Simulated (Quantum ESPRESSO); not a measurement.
# NaTbS2: cost and accuracy of cutoff, mesh and threshold together, part 2 of 2

Aim: see how far moments and order energies of NaTbS2 move with cutoff, mesh and threshold together, and what each rung costs.

Quantum ESPRESSO 7.5; PBE; plane waves with SSSP 1.3 efficiency PBE potentials, no spin-orbit coupling (settings of the first rung).

So far: Set-up; Rung 1, start ferro +; Rung 2, start ferro +.

## 4. Rung 3, start ferro +

Contents of pw.py:

```python
from ase import Atoms
from ase.calculators.espresso import Espresso, EspressoProfile

atoms = Atoms(['Na', 'Tb', 'S', 'S'],
    cell=[[1.99464817, 1.15161066, 6.59358693],
         [-1.99464817, 1.15161066, 6.59358693],
         [0.0, -2.30322132, 6.59358693]],
    scaled_positions=[[0.5, 0.5, 0.5],
         [0.0, 0.0, 0.0],
         [0.7432487, 0.7432487, 0.7432487],
         [0.2567513, 0.2567513, 0.2567513]],
    pbc=True,
    magmoms=[0.0, 6.0, 0.0, 0.0])
input_data = {
    'control': {'calculation': 'scf', 'prefix': 'pwscf', 'outdir': './tmp', 'disk_io': 'nowf', 'tprnfor': True, 'tstress': True},
    'system': {'ecutwfc': 50.0, 'ecutrho': 400.0, 'nbnd': 31, 'occupations': 'smearing', 'smearing': 'fd', 'degauss': 0.03674932, 'nspin': 2},
    'electrons': {'conv_thr': 8e-09, 'electron_maxstep': 150, 'mixing_beta': 0.3, 'mixing_ndim': 4},
}
atoms.calc = Espresso(
    profile=EspressoProfile(command='mpirun -n 4 pw.x -nk 4', pseudo_dir='pseudo'),
    pseudopotentials={'Tb': 'Tb.paw.z_19.atompaw.wentzcovitch.v1.2.upf', 'S': 's_pbe_v1.4.uspp.F.UPF', 'Na': 'na_pbe_v1.5.uspp.F.UPF'},
    input_data=input_data,
    kpts=(6, 6, 6),
    koffset=(0, 0, 0))
atoms.get_potential_energy()
energy = atoms.calc.results['free_energy']
print(f'free energy: {energy:.6f} eV')
print('site moments (muB):', atoms.get_magnetic_moments().round(3))
```

Started as:

```bash
OMP_NUM_THREADS=1 python3 pw.py > pw.log
```

The program printed:

```text
     [... lines left out ...]
free energy: -11877.226080 eV
site moments (muB): [-1.000e-03  5.781e+00 -6.000e-03 -6.000e-03]
--- espresso.pwo ---
Program PWSCF v.7.5 starts
     [... lines left out ...]
     number of atoms/cell      =            4
     [... lines left out ...]
     number of electrons       =        40.00
     number of Kohn-Sham states=           31
     kinetic-energy cutoff     =      50.0000  Ry
     charge density cutoff     =     400.0000  Ry
     scf convergence threshold =      8.0E-09
     [... lines left out ...]
     12 Sym. Ops., with inversion, found
     [... lines left out ...]
     number of k points=    32  Fermi-Dirac smearing, width (Ry)=  0.0367
     [... lines left out ...]
     iteration # 15     ecut=    50.00 Ry     beta= 0.30
     [... lines left out ...]
     Magnetic moment per site  (integrated on atomic sphere of radius R)
     atom   1 (R=0.172)  charge=  8.1902  magn= -0.0007
     atom   2 (R=0.163)  charge= 16.1606  magn=  5.7810
     atom   3 (R=0.163)  charge=  5.0445  magn= -0.0064
     atom   4 (R=0.163)  charge=  5.0445  magn= -0.0064
     [... lines left out ...]
     the Fermi energy is     7.6037 ev
!    total energy              =    -872.96009189 Ry
     estimated scf accuracy    <          5.7E-09 Ry
     smearing contrib. (-TS)   =      -0.14731135 Ry
     [... lines left out ...]
     total magnetization       =     5.84 Bohr mag/cell
     absolute magnetization    =     5.88 Bohr mag/cell
     convergence has been achieved in  15 iterations
     [... lines left out ...]
     Total force =     0.006278     Total SCF correction =     0.000067
     [... lines left out ...]
          total   stress  (Ry/bohr**3)                   (kbar)     P=       18.07
     [... lines left out ...]
```

Run time: 2.5 min. Hardware: 4 MPI ranks of Arm Neoverse V1, shared host; peak memory 1.7 GiB; 9.9 min of CPU time.

This step gave:

| Item | Value |
| --- | --- |
| magnetization | 5.843 μB |
| final state | ferromagnetic |
| largest moment | 5.781 μB |

## 5. Rung 4, start ferro +

pw.py: that of step 4 with these lines changed.

```diff
@@ -15,4 +15,4 @@
     'control': {'calculation': 'scf', 'prefix': 'pwscf', 'outdir': './tmp', 'disk_io': 'nowf', 'tprnfor': True, 'tstress': True},
-    'system': {'ecutwfc': 50.0, 'ecutrho': 400.0, 'nbnd': 31, 'occupations': 'smearing', 'smearing': 'fd', 'degauss': 0.03674932, 'nspin': 2},
-    'electrons': {'conv_thr': 8e-09, 'electron_maxstep': 150, 'mixing_beta': 0.3, 'mixing_ndim': 4},
+    'system': {'ecutwfc': 65.0, 'ecutrho': 520.0, 'nbnd': 31, 'occupations': 'smearing', 'smearing': 'fd', 'degauss': 0.03674932, 'nspin': 2},
+    'electrons': {'conv_thr': 4e-10, 'electron_maxstep': 150, 'mixing_beta': 0.3, 'mixing_ndim': 4},
 }
@@ -22,3 +22,3 @@
     input_data=input_data,
-    kpts=(6, 6, 6),
+    kpts=(8, 8, 8),
     koffset=(0, 0, 0))
```

Started as:

```bash
OMP_NUM_THREADS=1 python3 pw.py > pw.log
```

The program printed:

```text
     [... lines left out ...]
free energy: -11877.232815 eV
site moments (muB): [-1.000e-03  5.781e+00 -6.000e-03 -6.000e-03]
--- espresso.pwo ---
Program PWSCF v.7.5 starts
     [... lines left out ...]
     number of atoms/cell      =            4
     [... lines left out ...]
     number of electrons       =        40.00
     number of Kohn-Sham states=           31
     kinetic-energy cutoff     =      65.0000  Ry
     charge density cutoff     =     520.0000  Ry
     scf convergence threshold =      4.0E-10
     [... lines left out ...]
     12 Sym. Ops., with inversion, found
     [... lines left out ...]
     number of k points=    65  Fermi-Dirac smearing, width (Ry)=  0.0367
     [... lines left out ...]
     iteration # 18     ecut=    65.00 Ry     beta= 0.30
     [... lines left out ...]
     Magnetic moment per site  (integrated on atomic sphere of radius R)
     atom   1 (R=0.172)  charge=  8.1901  magn= -0.0007
     atom   2 (R=0.163)  charge= 16.1603  magn=  5.7810
     atom   3 (R=0.163)  charge=  5.0445  magn= -0.0064
     atom   4 (R=0.163)  charge=  5.0445  magn= -0.0064
     [... lines left out ...]
     the Fermi energy is     7.6021 ev
!    total energy              =    -872.96058690 Ry
     estimated scf accuracy    <          1.5E-10 Ry
     smearing contrib. (-TS)   =      -0.14727470 Ry
     [... lines left out ...]
     total magnetization       =     5.84 Bohr mag/cell
     absolute magnetization    =     5.88 Bohr mag/cell
     convergence has been achieved in  18 iterations
     [... lines left out ...]
     Total force =     0.006277     Total SCF correction =     0.000011
     [... lines left out ...]
          total   stress  (Ry/bohr**3)                   (kbar)     P=       17.76
     [... lines left out ...]
```

Elapsed: 9.2 min, on 4 MPI ranks; peak memory 2.3 GiB; 37 min of CPU time.

This step gave:

```
magnetization  : 5.843 μB
final state    : ferromagnetic
largest moment : 5.781 μB
```

## 6. Side by side

Ladder, by row:

```csv
rung,cutoff (eV),mesh,state from the first start,"moment, first (μB)",CPU time (s)
1,381,4x4x4,ferromagnetic,5.783,161.5
2,517,4x4x4,ferromagnetic,5.779,271.6
3,680,6x6x6,ferromagnetic,5.781,596.3
4,884,8x8x8,ferromagnetic,5.781,2197
```

## 7. What came out

```yaml
range_of_the_largest_moment_first_start: 5.78 to 5.78 μB
range_of_cpu_time: 2.7 min to 37 min
first_rung_that_agrees_with_the_last_margins_below: 1
```

In words: From rung 1 on the states are those of the last rung, the moments stay within 0.03 μB of it; rung 1 took 7.3 % of its CPU time. Open 4f shells have many stationary orbital fillings, so the state need not be the lowest, and spin-only moments miss the orbital part. Without a U the 4f states are treated as itinerant, which they seldom are. Energies are free energies at an electronic temperature of 5800 K, which lowers moments and differences where the moments are itinerant.

[Logs and program files are shortened in this print: banners, set-up blocks, solver, clock and traceback lines can be left out without a mark of their own.]

[Logs are printed without paths, hosts, clocks, repeated set-up lines and the standing remarks that a program may print on its own settings, such as how far it seeks lower states.]

[Hosts, paths, dates, database ids (printed as entryN), source tags and the programs' standing remarks are cut or masked in the printed files.]

[Where a cell is said to come from a database of computed structures, the database is the Materials Project.]
